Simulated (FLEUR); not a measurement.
**La2Fe2S2O3: which magnetic order is lowest**

A self-consistent run ends on one state, which hangs on the start. Several orders of La2Fe2S2O3 are started in FLEUR and their energies compared.

Program: FLEUR MaX-R8.1. Level of theory: PBE with U = 4.5 eV on Fe d; all-electron FLAPW, Dirac cores, scalar-relativistic bands. Results are calculated unless marked as measured.

**What experiment says.**

“Magnetic and Structural Properties of the Iron Oxychalcogenides La2O2Fe2OM2 (M= S, Se)” (2018, arxiv:1801.00342) reports for La2Fe2O3S2, tetragonal layered oxychalcogenide, by neutron powder diffraction, magnetic Rietveld (solid-state synthesised powder, 4 K): moment (ordered Fe2+ moment) 2.32 ± 0.04 μB [moment depends on the assumed non-collinear AFM3 magnetic model].

## Step 1: The structure

Symmetry: I4/mmm, No. 139, tetragonal system. The conventional cell has a = 4.048 Å, b = 4.048 Å, c = 18.184 Å, α = 90.00°, β = 90.00°, γ = 90.00°. Nearest to La lie 5 O at 2.37 to 3.31 Å and 4 S at 3.27 Å. Nearest to Fe lie 2 O at 2.02 Å and 4 S at 2.66 Å. S has 4 Fe at 2.66 Å and 4 La at 3.27 Å nearest. O has 4 La at 2.37 Å nearest. Nearest to O lie 4 Fe at 2.02 Å. Farther neighbours and most contacts between anions are not listed.

Coordinates:

```
La Fe S O
1.0
    -2.02388    2.02388    9.09222
     2.02388   -2.02388    9.09222
     2.02388    2.02388   -9.09222
La Fe S O
2 2 2 3
Cartesian
  0.0000 0.0000 3.3060
  0.0000 0.0000 14.8785
  0.0000 2.0239 0.0000
  2.0239 0.0000 0.0000
  0.0000 0.0000 7.3632
  0.0000 0.0000 10.8213
  0.0000 2.0239 4.5461
  2.0239 0.0000 4.5461
  0.0000 0.0000 0.0000
```

The cell comes from a database of computed structures and need not be the stable phase.

## Step 2: Order 1, typed as ferro ++

The parallel start comes first: it shows whether parallel moments hold. A Hubbard U acts on the open shell, since semilocal functionals spread its electrons too much.

inpgen writes inp.xml from crystal.txt; cutoffs, mixing, functional, smearing and local orbitals are then set in the file. The k list default-1 (kpts.xml, not shown) is a Γ-centred 8×8×8 mesh; where the ranks do not divide the number of points, some are split in two of half the weight.

Input file inp.xml:

```
<?xml version="1.0" encoding="UTF-8" standalone="no"?>
<fleurInput fleurInputVersion="0.39">
   <comment>
      La2Fe2S2O3
   </comment>
   <calculationSetup>
      <cutoffs Kmax="4.4" Gmax="13.2" GmaxXC="13.2" numbands="0"/>
      <scfLoop itmax="120" minDistance="0.0001" maxIterBroyd="15" imix="Anderson" alpha="0.05" precondParam="0.0" spinf="2.0" sdNocoIR="T"/>
      <coreElectrons ctail="T" frcor="F" kcrel="0" coretail_lmax="0"/>
      <xcFunctional name="pbe" relativisticCorrections="F"/>
      <magnetism jspins="2"/>
      <soc l_soc="F" theta="0.0" phi="0.0" spav="F"/>
      <expertModes spex="0" secvar="F"/>
      <geometryOptimization l_f="F" forcealpha="1.0" forcemix="BFGS" epsdisp="0.00001" epsforce="0.00001"/>
      <ldaU l_linMix="F" mixParam="0.05" spinf="1.0"/>
   </calculationSetup>
   <cell>
      <bzIntegration valenceElectrons="84.0" mode="hist" fermiSmearingEnergy="0.00183747">
         <kPointListSelection listName="default-1"/>
         <xi:include xmlns:xi="http://www.w3.org/2001/XInclude" href="kpts.xml"> </xi:include>
      </bzIntegration>
      <xi:include xmlns:xi="http://www.w3.org/2001/XInclude" href="sym.xml"> </xi:include>
      <bulkLattice scale="1.0">
         <bravaisMatrix>
            <row-1>   -3.8245732398770742     3.8245732398770742    17.1818094440628606</row-1>
            <row-2>    3.8245732398770742    -3.8245732398770742    17.1818094440628606</row-2>
            <row-3>    3.8245732398770742     3.8245732398770742   -17.1818094440628606</row-3>
         </bravaisMatrix>
      </bulkLattice>
   </cell>
   <atomSpecies>
      <species name="Lanthanum (La)" element="La" atomicNumber="57">
         <mtSphere radius="2.8" gridPoints="925" logIncrement="0.014"/>
         <atomicCutoffs lmax="10" lnonsphr="8"/>
         <electronConfig flipSpins="F">
            <coreConfig>(1s1/2) (2s1/2) (2p1/2) (2p3/2) (3s1/2) (3p1/2) (3p3/2) (4s1/2) (3d3/2) (3d5/2) (4p1/2) (4p3/2) (4d3/2) (4d5/2)</coreConfig>
            <valenceConfig>(5s1/2) (5p1/2) (5p3/2) (6s1/2) (5d3/2) (5d5/2)</valenceConfig>
            <stateOccupation state="(5d3/2)" spinUp="0.200000" spinDown="0.200000"/>
            <stateOccupation state="(5d5/2)" spinUp="0.300000" spinDown="0.300000"/>
         </electronConfig>
         <energyParameters s="6" p="6" d="5" f="4"/>
         <lo type="SCLO" l="0" n="5" eDeriv="0"/>
         <lo type="SCLO" l="1" n="5" eDeriv="0"/>
      </species>
      <species name="Iron (Fe) 4.000" element="Fe" atomicNumber="26">
         <mtSphere radius="2.38" gridPoints="787" logIncrement="0.016"/>
         <atomicCutoffs lmax="8" lnonsphr="6"/>
         <electronConfig flipSpins="F">
            <coreConfig>(1s1/2) (2s1/2) (2p1/2) (2p3/2)</coreConfig>
            <valenceConfig>(3s1/2) (3p1/2) (3p3/2) (4s1/2) (3d3/2) (3d5/2)</valenceConfig>
            <stateOccupation state="(3d3/2)" spinUp="2.0" spinDown="0.4"/>
            <stateOccupation state="(3d5/2)" spinUp="3.0" spinDown="0.6"/>
         </electronConfig>
         <energyParameters s="4" p="4" d="3" f="4"/>
         <ldaU l="2" U="4.5" J="0.0" l_amf="F"/>
         <lo type="SCLO" l="0" n="3" eDeriv="0"/>
         <lo type="SCLO" l="1" n="3" eDeriv="0"/>
      </species>
      <species name="Sulfur (S)" element="S" atomicNumber="16">
         <mtSphere radius="2.52" gridPoints="833" logIncrement="0.014"/>
         <atomicCutoffs lmax="10" lnonsphr="8"/>
         <electronConfig flipSpins="F">
            <coreConfig>(1s1/2) (2s1/2) (2p1/2) (2p3/2)</coreConfig>
            <valenceConfig>(3s1/2) (3p1/2) (3p3/2)</valenceConfig>
            <stateOccupation state="(3p1/2)" spinUp="0.666667" spinDown="0.666667"/>
            <stateOccupation state="(3p3/2)" spinUp="1.333333" spinDown="1.333333"/>
         </electronConfig>
         <energyParameters s="3" p="3" d="3" f="4"/>
      </species>
      <species name="Oxygen (O)" element="O" atomicNumber="8">
         <mtSphere radius="1.35" gridPoints="447" logIncrement="0.023"/>
         <atomicCutoffs lmax="6" lnonsphr="4"/>
         <electronConfig flipSpins="F">
            <coreConfig>(1s1/2)</coreConfig>
            <valenceConfig>(2s1/2) (2p1/2) (2p3/2)</valenceConfig>
            <stateOccupation state="(2p1/2)" spinUp="0.666667" spinDown="0.666667"/>
            <stateOccupation state="(2p3/2)" spinUp="1.333333" spinDown="1.333333"/>
         </electronConfig>
         <energyParameters s="2" p="2" d="3" f="4"/>
      </species>
   </atomSpecies>
   <atomGroups>
      <atomGroup species="Lanthanum (La)">
         <relPos label="                   1">.1818010000 .1818010000 .0000000000</relPos>
         <relPos label="                   2">-.1818010000 -.1818010000 .0000000000</relPos>
         <force calculate="T" relaxXYZ="TTT"/>
      </atomGroup>
      <atomGroup species="Iron (Fe) 4.000">
         <relPos label="                   3">1.000/2.000 .0000000000 1.000/2.000</relPos>
         <relPos label="                   4">.0000000000 1.000/2.000 1.000/2.000</relPos>
         <force calculate="T" relaxXYZ="TTT"/>
      </atomGroup>
      <atomGroup species="Sulfur (S)">
         <relPos label="                   5">.4049150000 .4049150000 .0000000000</relPos>
         <relPos label="                   6">-.4049150000 -.4049150000 .0000000000</relPos>
         <force calculate="T" relaxXYZ="TTT"/>
      </atomGroup>
      <atomGroup species="Oxygen (O)">
         <relPos label="                   7">-1.000/4.000 1.000/4.000 1.000/2.000</relPos>
         <relPos label="                   8">1.000/4.000 -1.000/4.000 1.000/2.000</relPos>
         <force calculate="T" relaxXYZ="TTT"/>
      </atomGroup>
      <atomGroup species="Oxygen (O)">
         <relPos label="                   9">.0000000000 .0000000000 .0000000000</relPos>
         <force calculate="T" relaxXYZ="TTT"/>
      </atomGroup>
   </atomGroups>
   <output dos="F" band="F" slice="F">
      <bandDOS minEnergy="-.5*Htr" maxEnergy="0.5*Htr" sigma="0.015" storeEVData="T"/>
      <plotting iplot="0" polar="F">
         <plot TwoD="T" vec1="  1.0  0.0  0.0" vec2="  0.0  1.0  0.0" vec3="  0.0  0.0  1.0" zero="  0.0  0.0  0.0" file="plot"/>
      </plotting>
      <moessbauerParams electricFieldGradient="F" isomerShift="F" coreHyperfine="F" valenceHyperfine="F"/>
   </output>
</fleurInput>
```

Input file crystal.txt:

```
La2Fe2S2O3
&input film=F cartesian=F /
-2.02387700000  2.02387700000  9.09222200000
2.02387700000  -2.02387700000  9.09222200000
2.02387700000  2.02387700000  -9.09222200000
1.8897261246
1.0 1.0 1.0

9
57 0.18180100000  0.18180100000  0.00000000000
57 0.81819900000  0.81819900000  0.00000000000
26 0.50000000000  0.00000000000  0.50000000000 : 4.000
26 0.00000000000  0.50000000000  0.50000000000 : 4.000
16 0.40491500000  0.40491500000  0.00000000000
16 0.59508500000  0.59508500000  0.00000000000
8 0.75000000000  0.25000000000  0.50000000000
8 0.25000000000  0.75000000000  0.50000000000
8 0.00000000000  0.00000000000  0.00000000000

&kpt div1=8 div2=8 div3=8 gamma=T /
```

Launch:

```sh
$ OMP_NUM_THREADS=1 inpgen -f crystal.txt > inpgen.log  # inp.xml is then edited as shown
$ OMP_NUM_THREADS=1 mpirun -n 4 fleur_MPI > fleur.log
```

Output:

```text
Welcome to FLEUR        (www.flapw.de)
      MaX-Release 8.1          (www.max-centre.eu)

 ========== k-point set info ==========
 Selected k-point list: default-1
 k-point list type: mesh
 0 x 0 x 0
 Number of k points: 60

 ------------Calculation Setup---------------------------
 Number of MPI-tasks      :            4
 Number of PE/node        :            4
 Number of OMP-threads    :            1
 k-points in parallel     :            4
 pe's per k-point         :            1
 No of k-point loops      :           15
 Eigenvalue solver        :       lapack
 Number of basis functions:         1520
 Approximate size of matrices (H+S) per k-point:         0.034 GB
 --------------------------------------------------------
 no density matrix found ... skipping LDA+U
 Reset of history
 Iteration:     1   Distance:      18.40336314 me/bohr^3
 Iteration:     2   Distance:      16.48747489 me/bohr^3
 Iteration:     3   Distance:      14.06298482 me/bohr^3
 Iteration:     4   Distance:       7.67714881 me/bohr^3
 Iteration:     5   Distance:       7.88747184 me/bohr^3
 Iteration:     6   Distance:       2.85658279 me/bohr^3
 Iteration:     7   Distance:       2.19477909 me/bohr^3
 Iteration:     8   Distance:       1.35335367 me/bohr^3
 Iteration:     9   Distance:       1.07782097 me/bohr^3
 Iteration:    10   Distance:       1.83183055 me/bohr^3
[... 33 iterations left out ...]
 Iteration:    44   Distance:       0.00164082 me/bohr^3
 Iteration:    45   Distance:       0.00156172 me/bohr^3
 Iteration:    46   Distance:       0.00143716 me/bohr^3
 Iteration:    47   Distance:       0.00146978 me/bohr^3
 Iteration:    48   Distance:       0.00149654 me/bohr^3
 Iteration:    49   Distance:       0.00063597 me/bohr^3
 Iteration:    50   Distance:       0.00057391 me/bohr^3
 Iteration:    51   Distance:       0.00041544 me/bohr^3
 Iteration:    52   Distance:       0.00012139 me/bohr^3
 Iteration:    53   Distance:       0.00006288 me/bohr^3

 ********************************************************************
 Run finished successfully
 Stop message:
   all done
 ********************************************************************

--- out.xml (last complete iteration) ---
<iteration numberForCurrentRun="   53" overallNumber="   53">
         [... left out ...]
         <bandgap value="0.0003523657" units="eV"/>
         <sumValenceSingleParticleEnergies value="-27.6050733494" units="Htr"/>
         <FermiEnergy value="0.3937021082" units="Htr"/>
         <valenceDensity>
            <mtCharges spin="1">
               <mtCharge atomType="1" total="4.3506617" s="1.0239184" p="2.8524670" d="0.3240460" f="0.1303967"/>
               <mtCharge atomType="2" total="9.2048414" s="1.1632129" p="3.1700920" d="4.8357382" f="0.0262463"/>
               <mtCharge atomType="3" total="2.7935562" s="0.8638381" p="1.8908145" d="0.0304706" f="0.0059692"/>
               <mtCharge atomType="4" total="2.1585422" s="0.6753639" p="1.4816410" d="0.0013749" f="0.0001410"/>
               <mtCharge atomType="5" total="2.2303764" s="0.6768140" p="1.5497426" d="0.0032978" f="0.0004429"/>
            </mtCharges>
            <mtCharges spin="2">
               <mtCharge atomType="1" total="4.3431127" s="1.0235225" p="2.8506043" d="0.3207440" f="0.1286086"/>
               <mtCharge atomType="2" total="5.4917069" s="1.1349881" p="3.1548255" d="1.1684389" f="0.0246111"/>
               <mtCharge atomType="3" total="2.6507068" s="0.8530494" p="1.7621382" d="0.0299620" f="0.0043592"/>
               <mtCharge atomType="4" total="2.1539446" s="0.6751675" p="1.4772670" d="0.0013495" f="0.0001394"/>
               <mtCharge atomType="5" total="2.0798772" s="0.6593995" p="1.4182603" d="0.0019625" f="0.0002349"/>
            </mtCharges>
            <spinDependentCharge spin="1" total="46.0000000" interstitial="6.7544206" mtSpheres="39.2455794"/>
            <spinDependentCharge spin="2" total="38.0000000" interstitial="6.6411810" mtSpheres="31.3588190"/>
            <totalCharge value="84.0000000000"/>
         </valenceDensity>
         [... left out ...]
         <allElectronCharges>
            <spinDependentCharge spin="1" total="115.0000000" interstitial="6.7546548" mtSpheres="108.2453452"/>
            <spinDependentCharge spin="2" total="107.0000000" interstitial="6.6414151" mtSpheres="100.3585849"/>
            <totalCharge value="221.9999999591"/>
         </allElectronCharges>
         <magneticMomentsInMTSpheres units="muBohr">
            <globalMagMoment atomType="1" vec="0.00000   0.00000   0.00755"/>
            <localMagMoment atomType="1" vec="0.00000   0.00000   0.00755"/>
            <globalMagMoment atomType="2" vec="0.00000   0.00000   3.71313"/>
            <localMagMoment atomType="2" vec="0.00000   0.00000   3.71313"/>
            <globalMagMoment atomType="3" vec="0.00000   0.00000   0.14285"/>
            <localMagMoment atomType="3" vec="0.00000   0.00000   0.14285"/>
            <globalMagMoment atomType="4" vec="0.00000   0.00000   0.00460"/>
            <localMagMoment atomType="4" vec="0.00000   0.00000   0.00460"/>
            <globalMagMoment atomType="5" vec="0.00000   0.00000   0.15050"/>
            <localMagMoment atomType="5" vec="0.00000   0.00000   0.15050"/>
         </magneticMomentsInMTSpheres>
         <moessbauerParams unitsHFF="kG" unitsIS="e/bohr^3" unitsEFG="Htr/bohr^2">
         </moessbauerParams>
         <totalEnergy value="   -20565.3346157275" units="Htr">
            <sumOfEigenvalues value="   -12492.0322323560">
               <coreElectrons value="-12464.4271590066"/>
               <valenceElectrons value="-27.6050733494"/>
            </sumOfEigenvalues>
            <densityCoulombPotentialIntegral value="-33509.3372970754"/>
            <densityEffectivePotentialIntegral value="-34287.4576795340"/>
            <chargeDenXCDenIntegral value="-597.3980173419"/>
            <FockExchangeEnergyValence value="0.0000000000"/>
            <FockExchangeEnergyCore value="0.0000000000"/>
            <atomTypeDependentContributions atomType="1">
               <electronNucleiInteractionDifferentMTs value="20646.5414433870"/>
               <MadelungTerm value="-65.3200157863"/>
            </atomTypeDependentContributions>
            <atomTypeDependentContributions atomType="2">
               <electronNucleiInteractionDifferentMTs value="3037.6197990603"/>
               <MadelungTerm value="-23.2917817730"/>
            </atomTypeDependentContributions>
            <atomTypeDependentContributions atomType="3">
               <electronNucleiInteractionDifferentMTs value="951.1724786350"/>
               <MadelungTerm value="-10.4501861501"/>
            </atomTypeDependentContributions>
            <atomTypeDependentContributions atomType="4">
               <electronNucleiInteractionDifferentMTs value="171.6458790975"/>
               <MadelungTerm value="-11.8787905151"/>
            </atomTypeDependentContributions>
            <atomTypeDependentContributions atomType="5">
               <electronNucleiInteractionDifferentMTs value="85.7945854832"/>
               <MadelungTerm value="-5.8245309723"/>
            </atomTypeDependentContributions>
            <dftUCorrection value="-0.8460938341"/>
            <tkbTimesEntropy value="0.0007800106"/>
            <freeEnergy value="-20565.3353957381"/>
            <extrapolationTo0K value="-20565.3350057328"/>
         </totalEnergy>
         <ldaUDensityMatrix>
            <densityMatrixFor spin="1" atomType="2" uIndex="1" l="2" U="4.50000000" J="0.00000000">
               (+0.97118,+0.00000) (+0.00000,+0.00000) (+0.01237,+0.00000) (+0.00000,+0.00000) (+0.01193,+0.00000)
               (+0.00000,+0.00000) (+0.96784,+0.00000) (+0.00000,+0.00000) (-0.00389,+0.00000) (+0.00000,+0.00000)
               (+0.01237,+0.00000) (+0.00000,+0.00000) (+0.95770,+0.00000) (+0.00000,+0.00000) (+0.01237,+0.00000)
               (+0.00000,+0.00000) (-0.00389,+0.00000) (+0.00000,+0.00000) (+0.96784,+0.00000) (+0.00000,+0.00000)
               (+0.01193,+0.00000) (+0.00000,+0.00000) (+0.01237,+0.00000) (+0.00000,+0.00000) (+0.97118,+0.00000)
            </densityMatrixFor>
            <densityMatrixFor spin="2" atomType="2" uIndex="1" l="2" U="4.50000000" J="0.00000000">
               (+0.35708,+0.00000) (+0.00000,+0.00000) (-0.03286,+0.00000) (+0.00000,+0.00000) (-0.18328,+0.00000)
               (+0.00000,+0.00000) (+0.06824,+0.00000) (+0.00000,+0.00000) (-0.02793,+0.00000) (+0.00000,+0.00000)
               (-0.03286,+0.00000) (+0.00000,+0.00000) (+0.31780,+0.00000) (+0.00000,+0.00000) (-0.03286,+0.00000)
               (+0.00000,+0.00000) (-0.02793,+0.00000) (+0.00000,+0.00000) (+0.06824,+0.00000) (+0.00000,+0.00000)
               (-0.18328,+0.00000) (+0.00000,+0.00000) (-0.03286,+0.00000) (+0.00000,+0.00000) (+0.35708,+0.00000)
            </densityMatrixFor>
         </ldaUDensityMatrix>
         <ldaUDensityMatrixConvergence>
            <distance spin="1" distance="0.000001"/>
            <distance spin="2" distance="0.000003"/>
         </ldaUDensityMatrixConvergence>
         <densityConvergence units="me/bohr^3">
            <chargeDensity spin="1" distance="0.0000356748"/>
            <chargeDensity spin="2" distance="0.0000332669"/>
            <overallChargeDensity distance="0.0000628787"/>
            <spinDensity distance="0.0000283729"/>
         </densityConvergence>
      </iteration>
```

The job ended after 47 min (4 MPI ranks of Arm Neoverse V1, shared host; peak memory 0.83 GiB; 3.1 h of CPU time).

Spin moment in the muffin-tin sphere by atom:

```csv
atom,spin moment in the muffin-tin sphere (μB)
La1,0.01
La2,0.01
Fe3,3.71
Fe4,3.71
S5,0.14
S6,0.14
O7,0.00
O8,0.00
O9,0.15
```

This step gave:

| Property | Result |
| --- | --- |
| free energy | -559611.2847 eV |
| program's band gap on this mesh (in a metal only a level spacing) | 3.52e-4 eV |
| magnetization | 8 μB |
| final state | ferromagnetic |

After 53 cycles the largest moment stands at 3.71 μB.

(Continued in part 2 of 3.)

[Logs and program files are shortened in this print: banners, set-up blocks, solver, clock and traceback lines can be left out without a mark of their own.]

[Logs are printed without paths, hosts, clocks, repeated set-up lines and the standing remarks that a program may print on its own settings, such as how far it seeks lower states.]

[Hosts, paths, dates, database ids (printed as entryN), source tags and the programs' standing remarks are cut or masked in the printed files.]

[Where a cell is said to come from a database of computed structures, the database is the Materials Project.]
